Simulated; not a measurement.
# The antisite Ta_Li in LiTaF6 (R-3) at charge 0, part 2 of 2

Aim: the structure, spin and electronic states of Ta_Li in LiTaF6 (R-3) with charge 0. The model is a cell of 64 host atoms with 1 Li taken out and 1 Ta put in.

Plane-wave PAW DFT, PBEsol; relaxation and single points of a defect supercell.

So far: Set-up; Relaxation, PBEsol.

## Step 3: Single point on the relaxed structure

Level of this step: plane-wave PAW DFT, PBEsol; single point of a neutral defect supercell on the structure relaxed with PBEsol.

Defect states can disperse in a cell of this size, so the energy is taken again at a 2×2×2 shifted mesh, on the relaxed structure. This run also reports how far each state near the gap is spread.

The sampling is now a 2×2×2 shifted mesh.

q0.point/input.yaml

```yaml
crystal:
  checkpoint: "../q0.relax_smeared.run"
  host: checkpoint
basis:
  ecutwfc: 420
  xc_grid: 2
hamiltonian:
  xc: pbesol
kpoints:
  mp_grid: { grid: [2, 2, 2], shift: [0.5, 0.5, 0.5] }
scf:
  occupations: { method: fermi_dirac, width: 0.01 }
  max_iter: 60
output:
  forces: true
  eigenvalues: true
  charged_corrections:
    epsilon: 2.05
    static_epsilon: 6.02
    defect_position: [0.25, 0.75, 0.75]
  eigenstates: { localisation: true }
  populations: true
  band_densities: [{ bands: [v1, v1] }, { bands: [c1, c1] }]
  write_density: true
  write_potential: true
  volumetric_format: npy
checkpoint:
  read: "../q0.relax_smeared.run"
  write: "../q0.point.run"
  compress: false
  write_wavefunctions: false
  write_every: 100000
```

Command:

```bash
$ dft run input.yaml --threads 4 --pin off --max-ram 7536MiB --backend cpu --events-out ev --progress --plain --runs-dir out
```

Numbers of over 12 decimals in the logs are rounded to 6 here.

Output:

```text
[...]
crystal.checkpoint: the structure is that of <dir>, a `relax` run, at its step 5: its result, under pbesol at a charge of 0 e; 64 atoms read, 0 with a starting moment; crystal.structure_sha256 for this input is
[...]
Crystal: 64 atoms, lattice volume = 974.976 Å³
Basis set: ecut = 420 eV, 19063 PW (Γ), exchange–correlation on 150×150×150 points (8 copies of the dense FFT grid, shifted against one another)
Bands: 301, of which v1, the nominal top of the filled ones, is band 237 counted from 1 (236 counted from 0)
Symmetry: 1 space group operations
[...]
k-points: 4 of 8 (time reversal used)
[...]
Stability of the state it starts from, as read at its close in the unpolarized treatment: not read negative (Ritz values of 1 − χ₀K, real part plus size of imaginary part, from 1.2 to 1.8, by its mixing steps under no symmetry)
[...]
SCF iter  17: F=-128167.244560 eV  HF=-128167.244560 eV  |F-HF|=4.51e-8  |Δ(HF+E_count)|=   7.93e-9  Δρ=2.17e-6  dr2=6.71e-8  ethr=2.11e-11  ⟨swp⟩=7.0  Hψ=6275  notcnv=0
SCF 1 converged in 17 iterations: F = -128167.244560 eV  dr2 = 6.71e-8
[...]
SCF converged after 17 iterations
Free energy (F): -128167.244560 eV
[...]
Internal energy: -128167.222746 eV  (E = F + TS)
E sigma→0 (E₀):  -128167.233653 eV
Entropy (-TS):   -0.021814 eV (-0.341 meV/atom)
Fermi energy:    5.432832 eV
[...]
--- Forces (eV/Å), atoms counted from 1 ---
  atom   1  Li     0.00219352    -0.00031991    -0.00067594
  atom   2  Ta     0.01911347     0.01980452    -0.00731524
  [... 22 atoms left out ...]
  atom  25  Ta     0.00028715     0.00102790    -0.00080243
  [... 1 atom left out ...]
  atom  27  F      0.01484827    -0.00645221     0.00800903
  atom  28  F     -0.01306011    -0.01208624     0.01266679
  atom  29  F     -0.00014580     0.01751088     0.00881464
  atom  30  F     -0.01005280     0.00795043    -0.01312088
  atom  31  F      0.01851132     0.01511632    -0.00948748
  atom  32  F     -0.00607222    -0.02289275    -0.01115753
  [... 9 atoms left out ...]
  atom  42  Ta     0.00015361    -0.02144050    -0.00592589
  [... 7 atoms left out ...]
  atom  50  Ta    -0.02477630     0.01041106    -0.00867491
  [... 7 atoms left out ...]
  atom  58  Ta    -0.01579293    -0.01921464     0.00556565
  [... 6 atoms left out ...]
  max |Σ_I F_I| component: 7.29e-6 eV/Å
--- Band table (eV) ---
[...]
[... further k-points left out ...]
--- Löwdin populations: 64 sites ---
  site symbol       q [e]
     0     Li      2.2419
     1     Ta     11.0271
  [... 22 atoms left out ...]
    24     Ta     11.6926
  [... 1 atom left out ...]
    26      F      7.3827
    27      F      7.3825
    28      F      7.3825
    29      F      7.3827
    30      F      7.3825
    31      F      7.3825
  [... 9 atoms left out ...]
    41     Ta     11.0270
  [... 7 atoms left out ...]
    49     Ta     11.0270
  [... 7 atoms left out ...]
    57     Ta     11.0273
  [... 6 atoms left out ...]
  spilling = 0.003734 (of n_electrons = 474.000000)
--- Band densities, each state counted as filled ---
  window                                       electrons  max residual (eV)  cut levels
  bands: [v1, v1]                               2.000000             1.7e-9           1
  bands: [c1, c1]                               2.000000             8.8e-9           1
```

The job ended after 1.8 min (4 threads of Arm Neoverse V2, shared host; peak memory 5.1 GiB; 7 min of CPU time).

Under PBEsol at a 2×2×2 shifted mesh the largest force component on this structure is 0.03 eV/Å.

States next to the filling edge at the first k-point, on the run's own zero (eigenstates.tsv). The participation number counts the atoms that a state is spread over, of 64; bands count from 0.

```csv
spin,band,energy (eV),occupation,participation,largest share on,share
both,232,-0.442,2.00,26.9,F60,0.06
both,233,-0.442,2.00,28.7,F21,0.05
both,234,-0.435,2.00,34.2,F11,0.04
both,235,5.388,1.98,7.8,Ta25,0.32
both,236,5.394,1.96,7.6,Ta25,0.32
both,237,5.395,1.96,7.6,Ta25,0.32
both,238,5.923,0.00,17.6,Ta50,0.09
both,239,5.947,0.00,13.5,Ta18,0.15
both,240,5.948,0.00,13.4,Ta50,0.16
both,241,5.997,0.00,8.3,Ta26,0.25
both,242,5.997,0.00,9.0,Ta26,0.26
```

Löwdin populations of the atoms near the centre, and their excess over far atoms of the same element, which can also hold differences between inequivalent host sites (the log counts sites from 0):

```csv
atom,distance from the centre (Å),electrons,excess
Ta25,0.00,11.693,0.768
F29,2.02,7.383,-0.053
F31,2.03,7.382,-0.053
F27,2.03,7.383,-0.053
F28,2.03,7.382,-0.053
F30,2.03,7.383,-0.053
F32,2.03,7.383,-0.053
Ta42,4.03,11.027,0.102
```

Electrostatic potential energy in the ac plane at fractional y = 0.750, through the centre, with atoms of Li and Ta within 0.45 Å of it. With pseudopotentials it is smooth inside the atoms' cores, unlike the true potential.

Ten even steps from '_' (-24 eV) to '@' (9 eV), each cell a mean:
```
@@@@@@@@@@@@@@@@@@@@@@@@@@@@@@@@@@@@@@@@@@@@@@@@@@@@@@@@@@@@@@
@@@@@@@@@@%%@@@@@@@@@@@@@@@@@@@@@@@@@@@@@@@@@@@@@@@@@@@@@@@@@@
@@@@@@%%%%####%%%%@@@@@@@@@@@@@@@@@@@@@@@@@@@@@@@@@@@@@@@@@@@@
@@@@%%%%**--::--++##%%@@@@@@@@@@@@@@@@@@%%%%%%%%@@@@@@@@@@@@@@
@@@@@@##++________--##%%@@@@@@@@@@@@@@@@%%++--==##%%@@@@@@@@@@
@@@@@@%%**..________--##%%@@@@@@@@@@@@@@%%++____::##@@@@@@@@@@
@@@@@@@@%%++__________++%%@@@@@@@@@@@@@@@@%%==..__==%%@@@@@@@@
@@@@@@@@@@%%++::____..++##%%@@@@@@@@@@@@@@@@%%**++**%%@@@@@@@@
@@@@@@@@@@@@%%##++==++**%%@@@@@@@@@@@@@@@@@@@@@@%%%%@@@@@@@@@@
@@@@@@@@@@@@@@@@%%%%%%%%%%@@@@@@@@@@@@@@@@@@@@@@@@@@@@@@@@@@@@
@@@@@@@@@@@@@@@@@@@@@@@@@@@@@@@@@@@@@@@@@@@@@@@@@@@@@@@@@@@@@@
@@@@@@@@@@@@@@@@@@@@@@@@@@@@@@@@@@@@@@@@@@@@@@@@@@@@@@@@@@@@@@
@@@@@@@@@@@@@@@@@@@@@@@@@@@@@@@@@@@@@@@@@@@@@@@@@@@@@@@@@@@@@@
@@@@@@@@@@@@@@@@@@@@@@@@@@@@@@@@@@@@@@@@@@@@@@@@@@@@@@@@@@@@@@
@@@@@@@@@@@@@@@@@@@@@@@@@@@@@@@@@@@@@@@@@@@@@@@@@@@@@@@@@@@@@@
@@@@@@@@@@%%%%%%@@@@@@@@@@@@@@@@@@@@@@@@%%%%%%%%@@@@@@@@@@@@@@
@@@@@@@@%%##==--++%%@@@@@@@@@@@@@@@@@@@@%%++--==##%%@@@@@@@@@@
@@@@@@@@@@##::____==%%@@@@@@@@@@@@@@@@@@%%++____::##@@@@@@@@@@
@@@@@@@@@@%%**::__::##@@@@@@@@@@@@@@@@@@@@%%==..__==%%@@@@@@@@
@@@@@@@@@@@@@@##****##%%@@@@@@@@@@@@@@@@@@@@%%##++**%%@@@@@@@@
@@@@@@@@@@@@@@@@@@%%%%@@@@@@@@@@@@@@@@@@@@@@@@@@%%%%@@@@@@@@@@
@@@@@@@@@@@@@@@@@@@@@@@@@@@@@@@@@@@@@@@@@@@@@@@@@@@@@@@@@@@@@@
@@@@@@@@@@@@@@@@@@@@@@@@@@@@@@@@@@@@@@@@@@@@@@@@@@@@@@@@@@@@@@
@@@@@@@@@@@@@@@@@@@@@@@@@@@@@@@@@@@@@@@@@@@@@@@@@@@@@@@@@@@@@@
```
Columns run along a (11.1 Å; values clipped at the 3rd and 97th percentile), rows up along c (11.1 Å). Atoms in or near the plane, at fractional coordinates: Li at (0.25, 0.25), Ta at (0.25, 0.75), Li at (0.75, 0.25), Li at (0.75, 0.75).

Valence density in the ac plane at fractional y = 0.750, through the centre, with atoms of Li and Ta within 0.45 Å of it. It is the smooth field of the valence electrons, not physical close to the nuclei.

Values in e/Å³, 13 rows by 16 columns, each cell a mean:
```
0.0 0.0 0.1 0.0 0.0 0.0 0.0 0.0 0.0 0.0 0.1 0.0 0.0 0.0 0.0 0.0
0.1 0.1 0.2 0.4 0.2 0.1 0.0 0.0 0.1 0.1 0.1 0.1 0.1 0.1 0.0 0.0
0.0 0.1 0.8 3.3 2.4 0.4 0.1 0.0 0.0 0.1 0.1 1.3 1.0 0.1 0.0 0.0
0.0 0.0 0.3 2.5 3.9 1.6 0.1 0.0 0.0 0.0 0.1 1.1 3.2 0.1 0.1 0.0
0.0 0.0 0.1 0.2 0.8 0.6 0.2 0.1 0.0 0.0 0.1 0.1 0.1 0.1 0.1 0.1
0.0 0.0 0.0 0.0 0.1 0.1 0.1 0.0 0.0 0.0 0.0 0.0 0.0 0.1 0.0 0.0
0.0 0.0 0.0 0.0 0.0 0.0 0.0 0.0 0.0 0.0 0.0 0.0 0.0 0.0 0.0 0.0
0.0 0.0 0.1 0.1 0.0 0.0 0.0 0.0 0.0 0.0 0.1 0.1 0.0 0.0 0.0 0.0
0.0 0.1 0.1 0.2 0.1 0.1 0.0 0.0 0.0 0.1 0.1 0.2 0.1 0.1 0.0 0.0
0.0 0.0 0.1 2.2 3.4 0.1 0.0 0.0 0.0 0.0 0.1 2.2 3.4 0.1 0.0 0.0
0.0 0.0 0.1 0.1 0.7 0.1 0.1 0.1 0.0 0.0 0.1 0.1 0.7 0.1 0.1 0.1
0.0 0.0 0.0 0.1 0.1 0.1 0.1 0.1 0.0 0.0 0.0 0.1 0.1 0.1 0.1 0.0
0.0 0.0 0.0 0.0 0.0 0.0 0.0 0.0 0.0 0.0 0.0 0.0 0.0 0.0 0.0 0.0
```
Columns run along a (11.1 Å), rows up along c (11.1 Å). Atoms in or near the plane, at fractional coordinates: Li at (0.25, 0.25), Ta at (0.25, 0.75), Li at (0.75, 0.25), Li at (0.75, 0.75).

## Step 4: What came out

- charge: 0
- total moment: none, the run has no spin polarisation
- energy over the lowest state of this charge, uncorrected: 0.34 eV
- energy gained in the first finished relaxation of this state as set up: 1.84 eV, from the randomly displaced start
- largest displacement from the ideal sites: 0.10 Å
- neighbours of Ta25: F 2.03, F 2.03, F 2.03, F 2.03, F 2.03, F 2.03 Å
- move of Ta25 off its site: 0.00 Å
- states at the filling edge: filled in part

What this shows: At charge 0 the cell relaxes by 1.84 eV from its start (a figure that depends in part on that start) in its first finished relaxation; after the last one (PBEsol) atoms stand up to 0.10 Å from the ideal sites. Another run of this charge, with another spin or start, lies 0.34 eV lower under PBEsol at a 2×2×2 shifted mesh, so this is not the ground state. The energy fell by 1.840 eV from the randomly displaced start; against the sites as typed, Ta50 ends farthest off, by 0.10 Å, once the mean shift is taken out. Under PBEsol at a 2×2×2 shifted mesh, some levels at the filling edge are filled in part, under a smearing of 0.01 eV. Fixed occupations did not converge here, and a width of 0.01 eV did. What this leaves open: PBEsol makes the gap too small and tends to spread out bound carriers; spin–orbit coupling, which can matter with heavy atoms, is left out.

[Logs are printed without paths, hosts, clocks, repeated set-up lines and the standing remarks that a program may print on its own settings, such as how far it seeks lower states.]

[Hosts, paths, dates, database ids (printed as entryN), source tags and the programs' standing remarks are cut or masked in the printed files.]

[A defect's name tells the site on which it was built; relaxed atoms can leave that site.]

[For some hosts the program warned that the k-mesh of the response run may be too coarse for force constants and the static dielectric constant; such warnings are not shown here.]
